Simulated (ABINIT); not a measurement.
# GaP (F-43m): G0W0 in ABINIT against the k mesh

Wanted: the cheapest k mesh that holds the gap of GaP (F-43m).

Calculated with ABINIT 10.8.3; PBE and many-body steps on it, plane waves.

### Step 1. The structure

It takes space group F-43m (No. 216, cubic). The conventional cell has a = 5.450 Å, b = 5.450 Å, c = 5.450 Å, α = 90.00°, β = 90.00°, γ = 90.00°. Nearest to Ga lie 4 P at 2.36 Å. Nearest to P lie 4 Ga at 2.36 Å. Farther neighbours are not listed.

The cell and positions come from the Crystallography Open Database and are kept as given unless a step says otherwise.

### Step 2. Empty states on the mesh, 4×4×4 mesh, 276 bands

This step: ABINIT 10.8.3; DFT, PBE, plane waves, norm-conserving pseudopotentials.

The sums over transitions need many empty states on a uniform mesh; this step solves for them.

File run.abi:

```
acell 3*1.0 Angstrom
rprim 
  0.000000000000 2.725250000000 2.725250000000
  2.725250000000 0.000000000000 2.725250000000
  2.725250000000 2.725250000000 0.000000000000
ntypat 2
znucl 31 15
natom 2
typat 1 2
xred 
  0.000000000000 0.000000000000 0.000000000000
  0.250000000000 0.250000000000 0.250000000000
pp_dirpath "pseudos"
pseudos "Ga.upf, P.upf"
ecut 36
ngkpt 4 4 4
nshiftk 1
shiftk 0 0 0
kptopt 1
chksymbreak 0
irdden 1
istwfk *1
nband 276
prtvol 0
optdriver 6
gwr_task "HDIAGO"
paral_kgb 0
occopt 1
indata_prefix "in"
outdata_prefix "out"
tmpdata_prefix "tmp"
```

The run is started by

```
$ OMP_NUM_THREADS=1 mpirun -n 8 abinit run.abi > log
```

Output:

```text
.Version 10.8.3 of ABINIT. v10.8.2 released Aug 2026.

 Symmetries : space group F-4 3 m (#216); Bravais cF (face-center cubic)
[... echo of the input left out ...]
== DATASET  1 ==================================================================
-   mpi_nproc: 8, omp_nthreads: 1 (-1 if OMP is not activated)

--- !DatasetInfo
iteration_state: {dtset: 1, }
dimensions: {natom: 2, nkpt: 8, mband: 276, nsppol: 1, nspinor: 1, nspden: 1, mpw: 2832, }
cutoff_energies: {ecut:  36.0, pawecutdg:  -1.0, }
[...]
Indirect band gap semiconductor
 Fundamental gap:     1.653 (eV)
   VBM:     4.357 (eV) at k: [ 0.0000E+00,  0.0000E+00,  0.0000E+00]
   CBM:     6.010 (eV) at k: [ 5.0000E-01,  5.0000E-01,  0.0000E+00]
 Direct gap:         1.817 (eV) at k: [ 0.0000E+00,  0.0000E+00,  0.0000E+00]

== END DATASET(S) ==============================================================
================================================================================

 -outvars: echo values of variables after computation  --------
           etotal      0.0000000000E+00
            nband         276
             nkpt           8
          spgroup         216
 [... the other variables as echoed above ...]

 Calculation completed.
```

The job ended after 15 s (8 MPI ranks of Intel Xeon Platinum 8488C (Sapphire Rapids), shared host; peak memory 4 GiB).

Numbers from this step:

* gap: 1.653 eV
* k of the valence top: 0, 0, 0
* k of the conduction bottom: 0.5, 0.5, 0
* least direct gap: 1.817 eV
* k points computed: 8
* lowest point of the top converged band, above the valence top: 185.4706 eV

On this mesh the gap is 1.653 eV.

The density comes from a self-consistent run that is not shown.

### Step 3. Empty states on the mesh, 2×2×2 mesh, 82 bands

run.abi: that of step 2 with these lines changed.

```diff
@@ -15,3 +15,3 @@
 ecut 36
-ngkpt 4 4 4
+ngkpt 2 2 2
 nshiftk 1
@@ -22,3 +22,3 @@
 istwfk *1
-nband 276
+nband 82
 prtvol 0
```

Output:

```text
[banner, memory and clock lines left out]
.Version 10.8.3 of ABINIT. v10.8.2 released Aug 2026.

 Symmetries : space group F-4 3 m (#216); Bravais cF (face-center cubic)
[... echo of the input left out ...]
== DATASET  1 ==================================================================
-   mpi_nproc: 8, omp_nthreads: 1 (-1 if OMP is not activated)

--- !DatasetInfo
iteration_state: {dtset: 1, }
dimensions: {natom: 2, nkpt: 3, mband: 82, nsppol: 1, nspinor: 1, nspden: 1, mpw: 2824, }
cutoff_energies: {ecut:  36.0, pawecutdg:  -1.0, }
[...]
Integrated=    1.8000E+01

 === KS gaps after direct diagonalization ===
 Indirect band gap semiconductor
 Fundamental gap:     1.653 (eV)
   VBM:     4.357 (eV) at k: [ 0.0000E+00,  0.0000E+00,  0.0000E+00]
   CBM:     6.010 (eV) at k: [ 5.0000E-01,  5.0000E-01,  0.0000E+00]
 Direct gap:         1.817 (eV) at k: [ 0.0000E+00,  0.0000E+00,  0.0000E+00]

== END DATASET(S) ==============================================================

 -outvars: echo values of variables after computation  --------
           etotal      0.0000000000E+00
            nband          82
             nkpt           3
          spgroup         216
 [... the other variables as echoed above ...]

 Calculation completed.
```

Elapsed: 7.7 s, on 8 MPI ranks; peak memory 2 GiB; 60 s of CPU time.

This step gave:

```
gap                                                           : 1.653 eV
k of the valence top                                          : 0, 0, 0
k of the conduction bottom                                    : 0.5, 0.5, 0
least direct gap                                              : 1.817 eV
k points computed                                             : 3
lowest point of the top converged band, above the valence top : 68.1325 eV
```

On this mesh the gap is 1.653 eV.

### Step 4. Empty states on the mesh, 6×6×6 mesh, 82 bands

run.abi: that of step 3 with these lines changed.

```diff
@@ -15,3 +15,3 @@
 ecut 36
-ngkpt 2 2 2
+ngkpt 6 6 6
 nshiftk 1
```

Output:

```text
[banner, memory and clock lines left out]
.Version 10.8.3 of ABINIT. v10.8.2 released Aug 2026.

 Symmetries : space group F-4 3 m (#216); Bravais cF (face-center cubic)
[... echo of the input left out ...]
== DATASET  1 ==================================================================
-   mpi_nproc: 8, omp_nthreads: 1 (-1 if OMP is not activated)

--- !DatasetInfo
iteration_state: {dtset: 1, }
dimensions: {natom: 2, nkpt: 16, mband: 82, nsppol: 1, nspinor: 1, nspden: 1, mpw: 2838, }
cutoff_energies: {ecut:  36.0, pawecutdg:  -1.0, }
[...]
Integrated=    1.8000E+01

 === KS gaps after direct diagonalization ===
 Indirect band gap semiconductor
 Fundamental gap:     1.653 (eV)
   VBM:     4.357 (eV) at k: [ 0.0000E+00,  0.0000E+00,  0.0000E+00]
   CBM:     6.010 (eV) at k: [ 5.0000E-01,  5.0000E-01,  0.0000E+00]
 Direct gap:         1.817 (eV) at k: [ 0.0000E+00,  0.0000E+00,  0.0000E+00]

== END DATASET(S) ==============================================================

 -outvars: echo values of variables after computation  --------
           etotal      0.0000000000E+00
            nband          82
             nkpt          16
          spgroup         216
 [... the other variables as echoed above ...]

 Calculation completed.
```

Elapsed: 28 s, on 8 MPI ranks; peak memory 3.9 GiB.

Numbers from this step:

```
gap                                                           : 1.653 eV
k of the valence top                                          : 0, 0, 0
k of the conduction bottom                                    : 0.5, 0.5, 0
least direct gap                                              : 1.817 eV
k points computed                                             : 16
lowest point of the top converged band, above the valence top : 68.1325 eV
```

On this mesh the gap is 1.653 eV.

### Step 5. Empty states on the mesh, 8×8×8 mesh, 82 bands

run.abi: that of step 4 with these lines changed.

```diff
@@ -15,3 +15,3 @@
 ecut 36
-ngkpt 6 6 6
+ngkpt 8 8 8
 nshiftk 1
```

Output:

```text
[banner, memory and clock lines left out]
.Version 10.8.3 of ABINIT. v10.8.2 released Aug 2026.

 Symmetries : space group F-4 3 m (#216); Bravais cF (face-center cubic)
[... echo of the input left out ...]
== DATASET  1 ==================================================================
-   mpi_nproc: 8, omp_nthreads: 1 (-1 if OMP is not activated)

--- !DatasetInfo
iteration_state: {dtset: 1, }
dimensions: {natom: 2, nkpt: 29, mband: 82, nsppol: 1, nspinor: 1, nspden: 1, mpw: 2838, }
cutoff_energies: {ecut:  36.0, pawecutdg:  -1.0, }
[...]
Integrated=    1.8000E+01

 === KS gaps after direct diagonalization ===
 Indirect band gap semiconductor
 Fundamental gap:     1.641 (eV)
   VBM:     4.357 (eV) at k: [ 0.0000E+00,  0.0000E+00,  0.0000E+00]
   CBM:     5.998 (eV) at k: [ 3.7500E-01,  3.7500E-01,  0.0000E+00]
 Direct gap:         1.817 (eV) at k: [ 0.0000E+00,  0.0000E+00,  0.0000E+00]

== END DATASET(S) ==============================================================

 -outvars: echo values of variables after computation  --------
           etotal      0.0000000000E+00
            nband          82
             nkpt          29
          spgroup         216
 [... the other variables as echoed above ...]

 Calculation completed.
```

The job ended after 53 s (8 MPI ranks; peak memory 3.9 GiB; 7 min of CPU time).

Numbers from this step:

```
gap                                                           : 1.641 eV
k of the valence top                                          : 0, 0, 0
k of the conduction bottom                                    : 0.375, 0.375, 0
least direct gap                                              : 1.817 eV
k points computed                                             : 29
lowest point of the top converged band, above the valence top : 68.1325 eV
```

On this mesh the gap is 1.641 eV.

### Step 6. Screening, 2×2×2 mesh, 74 bands, screening to 163.3 eV

The RPA dielectric matrix is built and inverted for each q.

This step: RPA screening on PBE, plane waves, norm-conserving pseudopotentials.

run.abi: that of step 5 with these lines changed.

```diff
@@ -15,3 +15,3 @@
 ecut 36
-ngkpt 8 8 8
+ngkpt 2 2 2
 nshiftk 1
@@ -20,10 +20,11 @@
 chksymbreak 0
-irdden 1
 istwfk *1
-nband 82
-prtvol 0
-optdriver 6
-gwr_task "HDIAGO"
-paral_kgb 0
 occopt 1
+irdwfk 1
+optdriver 3
+nband 74
+ecuteps 6
+inclvkb 2
+awtr 1
+symchi 1
 indata_prefix "in"
```

Output:

```text
.Version 10.8.3 of ABINIT. v10.8.2 released Aug 2026.

 Symmetries : space group F-4 3 m (#216); Bravais cF (face-center cubic)
[... echo of the input left out ...]
== DATASET  1 ==================================================================
-   mpi_nproc: 8, omp_nthreads: 1 (-1 if OMP is not activated)

--- !DatasetInfo
iteration_state: {dtset: 1, }
dimensions: {natom: 2, nkpt: 3, mband: 74, nsppol: 1, nspinor: 1, nspden: 1, mpw: 2824, }
cutoff_energies: {ecut:  36.0, pawecutdg:  -1.0, }
electrons: {nelect:   1.80000000E+01, charge:   0.00000000E+00, occopt:   1.00000000E+00, tsmear:   1.00000000E-02, }

 SCREENING: Calculation of the susceptibility and dielectric matrices

 Based on a program developped by R.W. Godby, V. Olevano, G. Onida, and L. Reining.
 Incorporated in ABINIT by V. Olevano, G.-M. Rignanese, and M. Torrent.
.Using double precision arithmetic ; gwpc =  8

[... cell and pseudopotentials left out ...]
--------------------------------------------------------------------------------

 ==== K-mesh for the wavefunctions ====
 Number of points in the irreducible wedge :     3
[... list of points left out ...]
 Together with 24 symmetry operations and time-reversal symmetry
 yields     8 points in the full Brillouin Zone.

 ==== Q-mesh for the screening function ====
 Number of points in the irreducible wedge :     3
[... list of points left out ...]
 Together with 24 symmetry operations and time-reversal symmetry
 yields     8 points in the full Brillouin Zone.

 setmesh: FFT mesh size selected  =    27x   27x   27
          total number of points  =        19683

 vcoul_init : cutoff-mode = AUXILIARY_FUNCTION
 q-points for optical limit:   1
     1)      0.000010    0.000020    0.000030

- screening: taking advantage of time-reversal symmetry
- Maximum band index for partially occupied states nbvw = 9
- Remaining bands to be divided among processors   nbcw = 65
- Number of bands treated by each node ~8

 Number of electrons calculated from density =   18.0000; Expected =   18.0000
 average of density, n =  0.065891
 r_s =    1.5359
 omega_plasma =   24.7610 [eV]

 calculating chi0 at frequencies [eV] :
  1    0.000000E+00    0.000000E+00
  2    0.000000E+00    2.476105E+01

--------------------------------------------------------------------------------
  q-point number  1        q = ( 0.000000, 0.000000, 0.000000) [r.l.u.]
--------------------------------------------------------------------------------
[... chi0 elements left out ...]
 For q-point:  0.000010 0.000020 0.000030
  dielectric constant =  48.7925
  dielectric constant without local fields =  55.7213

  Average fulfillment of the sum rule on Im[epsilon] for q-point    1 :     54.99  [%]
[... wings left out ...]
  q-point number  2        q = ( 0.500000, 0.000000, 0.000000) [r.l.u.]
--------------------------------------------------------------------------------
[... chi0 elements left out ...]
  Average fulfillment of the sum rule on Im[epsilon] for q-point    2 :     62.22  [%]

 [... 1 further q-points ...]
```

Run time: 2.6 s. Hardware: 8 MPI ranks; peak memory 0.1 GiB; 19 s of CPU time.

Numbers from this step:

```
ε∞ with local fields, on this mesh, along the program's q direction : 48.79
the same without local fields                                       : 55.72
plasma frequency                                                    : 24.76 eV
plane waves in the screening matrix                                 : 181
```

Local fields lower ε∞ by 12 %. On a Γ-centred mesh this coarse the value itself is usually too large, while a short band sum pulls it down.

### Step 7. 2×2×2

This step: G0W0 on PBE, plane waves, norm-conserving pseudopotentials.

run.abi: that of step 6 with these lines changed.

```diff
@@ -23,8 +23,17 @@
 irdwfk 1
-optdriver 3
+optdriver 4
 nband 74
+gwcalctyp 0
+ecutsigx 36
+symsigma 1
+nkptgw 2
+kptgw 
+  0.0000000000 0.0000000000 0.0000000000
+  0.5000000000 0.5000000000 0.0000000000
+bdgw 
+  7 13
+  8 11
 ecuteps 6
-inclvkb 2
-awtr 1
-symchi 1
+irdscr 1
+ppmodel 1
 indata_prefix "in"
```

Output:

```text
.Version 10.8.3 of ABINIT. v10.8.2 released Aug 2026.

 Symmetries : space group F-4 3 m (#216); Bravais cF (face-center cubic)
[... echo of the input left out ...]
== DATASET  1 ==================================================================
-   mpi_nproc: 8, omp_nthreads: 1 (-1 if OMP is not activated)

--- !DatasetInfo
iteration_state: {dtset: 1, }
dimensions: {natom: 2, nkpt: 3, mband: 74, nsppol: 1, nspinor: 1, nspden: 1, mpw: 2824, }
cutoff_energies: {ecut:  36.0, pawecutdg:  -1.0, }
electrons: {nelect:   1.80000000E+01, charge:   0.00000000E+00, occopt:   1.00000000E+00, tsmear:   1.00000000E-02, }

 SIGMA: Calculation of the GW corrections

 Based on a program developped by R.W. Godby, V. Olevano, G. Onida, and L. Reining.
 Incorporated in ABINIT by V. Olevano, G.-M. Rignanese, and M. Torrent.
.Using double precision arithmetic ; gwpc =  8

[... cell and pseudopotentials left out ...]
--------------------------------------------------------------------------------

 ==== K-mesh for the wavefunctions ====
 Number of points in the irreducible wedge :     3
[... list of points left out ...]
 Together with 24 symmetry operations and time-reversal symmetry
 yields     8 points in the full Brillouin Zone.

 ==== Q-mesh for screening function ====
 Number of points in the irreducible wedge :     3
[... list of points left out ...]
 Together with 24 symmetry operations and time-reversal symmetry
 yields     8 points in the full Brillouin Zone.

 vcoul_init : cutoff-mode = AUXILIARY_FUNCTION
 q-points for optical limit:   1
     1)      0.000010    0.000020    0.000030
 setmesh: FFT mesh size selected  =    40x   40x   40
          total number of points  =        64000

 Number of electrons calculated from density =   18.0000; Expected =   18.0000
 average of density, n =  0.065891
 r_s =    1.5359
 omega_plasma =   24.7610 [eV]

 === KS Band Gaps ===
  >>>> For spin  1
   Minimum direct gap =   1.8169 [eV], located at k-point      :   0.0000  0.0000  0.0000
   Fundamental gap    =   1.6526 [eV], Top of valence bands at :   0.0000  0.0000  0.0000
                                       Bottom of conduction at :   0.5000  0.5000  0.0000
 SIGMA fundamental parameters:
 PLASMON POLE MODEL  1
 number of plane-waves for SigmaX                 2741
 number of plane-waves for SigmaC and W            181
 number of plane-waves for wavefunctions          2741
 number of bands                                    74
 number of independent spin polarizations            1
 number of spinorial components                      1
 number of k-points in IBZ                           3
 number of q-points in IBZ                           3
 number of symmetry operations                      24
 number of k-points in BZ                            8
 number of q-points in BZ                            8
 number of frequencies for dSigma/dE                 9
 frequency step for dSigma/dE [eV]                0.25
 number of omega for Sigma on real axis              0
 max omega for Sigma on real axis  [eV]           0.00
 zcut for avoiding poles [eV]                     0.10

 EPSILON^-1 parameters (SCR file):
 dimension of the eps^-1 matrix on file            181
 dimension of the eps^-1 matrix used               181
 number of plane-waves for wavefunctions          2741
 number of bands                                    74
 number of q-points in IBZ                           3
 number of frequencies                               2
 number of real frequencies                          1
 number of imag frequencies                          1

 matrix elements of self-energy operator (all in [eV])

 Perturbative Calculation

--- !SelfEnergy_ee
iteration_state: {dtset: 1, }
kpoint     : [   0.000,    0.000,    0.000, ]
spin       : 1
KS_gap     :    1.817
QP_gap     :    2.356
Delta_QP_KS:    0.539
data: !SigmaeeData |
     Band     E0 <VxcDFT>   SigX SigC(E0)      Z dSigC/dE  Sig(E)    E-E0       E
        7   4.357 -12.971 -15.097   2.019   0.798  -0.253 -13.056  -0.086   4.271
        8   4.357 -12.971 -15.097   2.019   0.798  -0.253 -13.056  -0.086   4.271
        9   4.357 -12.971 -15.097   2.019   0.798  -0.253 -13.056  -0.086   4.271
       10   6.174 -12.251  -6.950  -4.735   0.802  -0.248 -11.797   0.454   6.628
       11   8.244 -10.786  -6.171  -4.288   0.812  -0.231 -10.521   0.265   8.509
       12   8.244 -10.786  -6.171  -4.288   0.812  -0.231 -10.521   0.265   8.509
       13   8.244 -10.786  -6.171  -4.288   0.812  -0.231 -10.521   0.265   8.509

--- !SelfEnergy_ee
iteration_state: {dtset: 1, }
kpoint     : [   0.500,    0.500,    0.000, ]
spin       : 1
KS_gap     :    4.335
QP_gap     :    4.945
Delta_QP_KS:    0.609
data: !SigmaeeData |
     Band     E0 <VxcDFT>   SigX SigC(E0)      Z dSigC/dE  Sig(E)    E-E0       E
        8   1.674 -11.548 -14.426   2.361   0.801  -0.249 -11.962  -0.414   1.260
        9   1.674 -11.548 -14.426   2.361   0.801  -0.249 -11.962  -0.414   1.260
       10   6.010  -9.119  -4.718  -4.164   0.824  -0.214  -8.924   0.195   6.205
       11   6.179 -10.350  -5.610  -4.254   0.818  -0.223  -9.952   0.398   6.577

== END DATASET(S) ==============================================================
================================================================================

 -outvars: echo values of variables after computation  --------
           etotal      0.0000000000E+00
            nband          74
             nkpt           3
          spgroup         216
 [... the other variables as echoed above ...]

 Calculation completed.
```

It took 2.9 s on 8 MPI ranks; peak memory 0.11 GiB.

Numbers from this step:

```yaml
g0w0_gap_on_the_points_computed: 1.934 eV
starting_gap_on_the_mesh: 1.653 eV
k_of_the_valence_top: 0, 0, 0
k_of_the_conduction_bottom: 0.5, 0.5, 0
z_at_the_valence_top: 0.798
z_at_the_conduction_bottom: 0.824
least_direct_g0w0_gap_on_the_computed_points: 2.357 eV
```

[end of part 1 of 2]

[Paths, hosts, dates, memory and timing lines, banners, echoed tables and standing remarks are left out of the program output.]

[Logs are printed without paths, hosts, clocks, repeated set-up lines and the standing remarks that a program may print on its own settings, such as how far it seeks lower states.]

[Runs of the session that timed out or met a known fault of the program may be left out.]

[Hosts, paths, dates, database ids (printed as entryN), source tags and the programs' standing remarks are cut or masked in the printed files.]

[G0W0 gaps are taken among the corrected bands and points alone; a level outside them can change the order at an edge.]

[Where the unnamed code stands beside ABINIT at settings called matched, ABINIT's density can come from a denser mesh and the files from another edition; pairs whose starting gaps differed by over 0.03 eV were left out, so agreement reads better than it is.]
